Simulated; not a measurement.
# Angle-resolved view of the (100) face of Sb (5-atom slab), part 3 of 3

Aim: the bands that angle-resolved photoemission would see on the (100) face of Sb (5-atom slab), and the vacuum level.

DFT, r2SCAN, plane-wave PAW, default files, scalar-relativistic (the session's first sound run).

So far, work function, upper face (eV): step 3 (relaxing the atoms) 4.29.

This is not the structure that Sb takes at ambient pressure and room temperature (space group No. 166); it is a model or a phase of other conditions.

**4. Layer-resolved bands, DOS and potential (continued)**

Share of each shell in the spectrum's area (%), by photon energy:

```tsv
shell	21.2 eV	150 eV	600 eV	1486.7 eV	5950 eV
Sb 5s	0.3	42.7	4.9	7.4	27.7
Sb 5p	99.7	19.6	5.2	8.2	19.0
Sb 4d	0.0	37.8	89.9	84.4	53.2
```

The window's lower edge cuts through Sb 4d, so the shares at energies that reach it are artefacts of the cut.

Cross sections used, in Mb an electron:

```tsv
shell	21.2 eV	150 eV	600 eV	1486.7 eV	5950 eV
Sb 5s	0.016	0.023	0.0034	7.3e-4	5.3e-5
Sb 5p	0.97	0.010	0.0022	5.0e-4	2.4e-5
Sb 4d	-	0.035	0.033	0.0043	6.1e-5
```

Regions along c: top from 17.9 to 23.4 Å, middle from 11.9 to 14.8 Å.

States with weight above 0.08 nearest the zero at M of the zone, within the window kept, -8.0 to 1.8 eV (levels that the program groups as degenerate share a row):

```tsv
E (eV)	weight, total	weight, top	weight, middle
-6.77	1.00	0.18	0.54
-5.61	1.00	0.27	0.04
-4.95	1.00	0.19	0.21
-3.67	2.00	0.24	0.44
-3.47	2.00	0.43	0.01
-2.82	2.00	0.43	1.05
-2.10	2.00	0.56	0.02
-1.79	2.00	0.33	0.44
-1.35	1.00	0.15	0.23
0.01	1.00	0.25	0.06
```

States with weight above 0.08 nearest the zero at Γ of the zone, within the window kept, -8.0 to 1.8 eV (levels that the program groups as degenerate share a row):

```tsv
E (eV)	weight, total	weight, top	weight, middle
-5.22	1.00	0.14	0.25
-4.04	1.00	0.26	0.04
-1.98	1.00	0.26	0.32
0.41	1.00	0.25	0.06
```

States with weight above 0.08 nearest the zero at X of the zone, within the window kept, -8.0 to 1.8 eV (levels that the program groups as degenerate share a row):

```tsv
E (eV)	weight, total	weight, top	weight, middle
-7.76	1.00	0.18	0.22
-5.61	1.00	0.12	0.23
-5.39	1.00	0.22	0.01
-4.73	1.00	0.22	0.51
-3.99	1.00	0.28	0.01
-3.64	1.00	0.16	0.23
-3.25	1.00	0.14	0.24
-2.02	1.00	0.26	0.04
0.18	1.00	0.25	0.34
```

The largest force component on a free atom is 0.110 eV/Å, so the geometry isn't quite at rest for these settings. At the Fermi level the DOS is 3.85 states/eV a cell, and on the broadened curves Sb 5p holds 87 % of the total there.

**5. With spin–orbit coupling**

This step: DFT, r2SCAN, plane-wave PAW, default files, with spin-orbit coupling.

Spin–orbit coupling splits and shifts levels of heavy atoms, so the bands are solved again with spinors.

File input.yaml:

```yaml
crystal:
  lattice:
    - [3.16, 0.0, 0.0]
    - [0.0, 3.16, 0.0]
    - [0.0, 0.0, 26.64]
  atoms:
    - { symbol: Sb, position: [1.0, 1.0, 0.7279565074] }
    - { symbol: Sb, position: [1.0, 1.0, 0.6188816541] }
    - { symbol: Sb, position: [1.0, 1.0, 0.5] }
    - { symbol: Sb, position: [1.0, 1.0, 0.3811183459] }
    - { symbol: Sb, position: [1.0, 1.0, 0.2720434926] }
kpoints:
  mp_grid: { grid: [12, 12, 1] }
  band_path:
    path: [[0.5, 0.5, 0.0], [0.0, 0.0, 0.0], [0.5, 0.0, 0.0], [0.5, 0.5, 0.0]]
    npoints: 20
scf:
  occupations: { method: fermi_dirac, width: 0.05 }
  n_extra_bands: 20
hamiltonian:
  xc: r2scan
  pseudopotentials: { kind: paw_fr }
output:
  forces: true
  write_potential: true
  volumetric_format: []
  fatbands: true
magnetization:
  noncollinear: true
  spin_orbit: true
```

Launch:

```sh
$ dft run input.yaml --threads 4 --pin off --max-ram 8192MiB --backend cpu --events-out ev --progress --plain --runs-dir out
```

Run time: 5.8 min. Hardware: 4 threads of Arm Neoverse V2, shared host; peak memory 3.5 GiB.

Numbers from this step:

```yaml
free_energy: -32440.8202 eV
energy_at_zero_smearing: -32440.8028 eV
smearing_term_ts: 0.03475 eV
fermi_energy: 3.674 eV
work_function_upper_face: 4.248 eV
work_function_lower_face: 4.248 eV
```

The electronic bands at the labelled points (eV, zero at the Fermi level; # counts the bands kept):

```tsv
point	#9	#10	#15	#16	#19	#20	#23	#24
M	-3.05	-3.05	-2.17	-2.17	-1.54	-1.54	0.05	0.05
halfway	-0.94	-0.94	-0.15	-0.15	0.14	0.14	1.04	1.04
Γ	2.06	2.06	3.43	3.43	3.74	3.74	4.37	4.37
halfway	-1.30	-1.30	0.07	0.07	3.00	3.00	4.15	4.15
X	-3.73	-3.73	0.17	0.17	2.98	2.98	4.33	4.33
halfway	-2.98	-2.98	0.04	0.04	0.83	0.83	1.99	1.99
M	-3.05	-3.05	-2.17	-2.17	-1.54	-1.54	0.05	0.05
```

Side by side:

```tsv
quantity	this run	base run	difference
work function, upper face (eV)	4.2477	4.2643	-0.0166
work function, lower face (eV)	4.2477	4.2643	-0.0166
```

Of the bands kept, 18 cross the Fermi level on this path (spinor bands, one electron each).

**6. Spin texture**

Spinor states on a small grid round the zone centre. With an inversion centre and no moments every level is a pair of opposite spins, so no net spin is expected.

Edit input.yaml of step 5 so:

```diff
@@ -14,4 +14,13 @@
   band_path:
-    path: [[0.5, 0.5, 0.0], [0.0, 0.0, 0.0], [0.5, 0.0, 0.0], [0.5, 0.5, 0.0]]
-    npoints: 20
+    path:
+      - [-0.2011718, -0.2011718, 0.0]
+      - [-0.1508789, -0.2011718, 0.0]
+      - [-0.1005859, -0.2011718, 0.0]
+      - [-0.050293, -0.2011718, 0.0]
+      - [0.0, -0.2011718, 0.0]
+      - [0.050293, -0.2011718, 0.0]
+      # [... 73 more points ...]
+      - [0.1508789, 0.2011718, 0.0]
+      - [0.2011718, 0.2011718, 0.0]
+    npoints: 1
 scf:
```

Elapsed: 6.8 min, on 4 threads; peak memory 3.6 GiB; 27 min of CPU time.

The spin that the program lists for each member of a degenerate pair is arbitrary, and the pair's sum vanishes, so no texture is drawn.

**7. Outcome**

```yaml
work_function: 4.26 eV
```

What this shows: The Fermi level of the (100) face of Sb (5-atom slab) lies 4.26 eV below the vacuum. No level with weight over 0.3 between −3.0 and 1.8 eV at the labelled points has over 36 % of its weight in the top region and under 6 % in the middle, the test used here for a surface state; levels near these limits can still be surface states of a thicker slab. At 21.2 eV the valence spectrum has its highest listed peaks within 10.8 eV at 1.9 eV (Sb 5p) and 3.2 eV (Sb 5p). At 1486.7 eV the valence spectrum has its highest listed peaks within 13 eV at 0.4 eV (Sb 5p), 1.9 eV (Sb 5p), 3.2 eV (Sb 5p) and 9.9 eV (Sb 5s). The shell named is the one with most of the intensity, cross sections included, not always the one with most states there. In the main run, from 1486.7 eV towards hard X-rays the Sb 5s share grows by 20 points, as its cross section falls more slowly with photon energy than those of the shells it gains on. With spin-orbit coupling on, the work function stays within 0.02 eV. The window's lower edge cuts through the Sb 4d line, so its counts, centres and shares of the area are artefacts of the cut. Small or evenly spaced maxima in the DOS and spectra can be ripples of the k-mesh or the slab's few quantum-well levels. The slab's own atoms span 12.1 Å, so bulk bands appear as a few quantum-well levels, and states of the two faces can mix.

[Logs are printed without paths, hosts, clocks, repeated set-up lines and the standing remarks that a program may print on its own settings, such as how far it seeks lower states.]

[Hosts, paths, dates, database ids (printed as entryN), source tags and the programs' standing remarks are cut or masked in the printed files.]

[Maps of the electrostatic potential energy from the program leave out the sawtooth potential of an applied field or a dipole correction, so their vacuum need not be flat; work functions include it.]
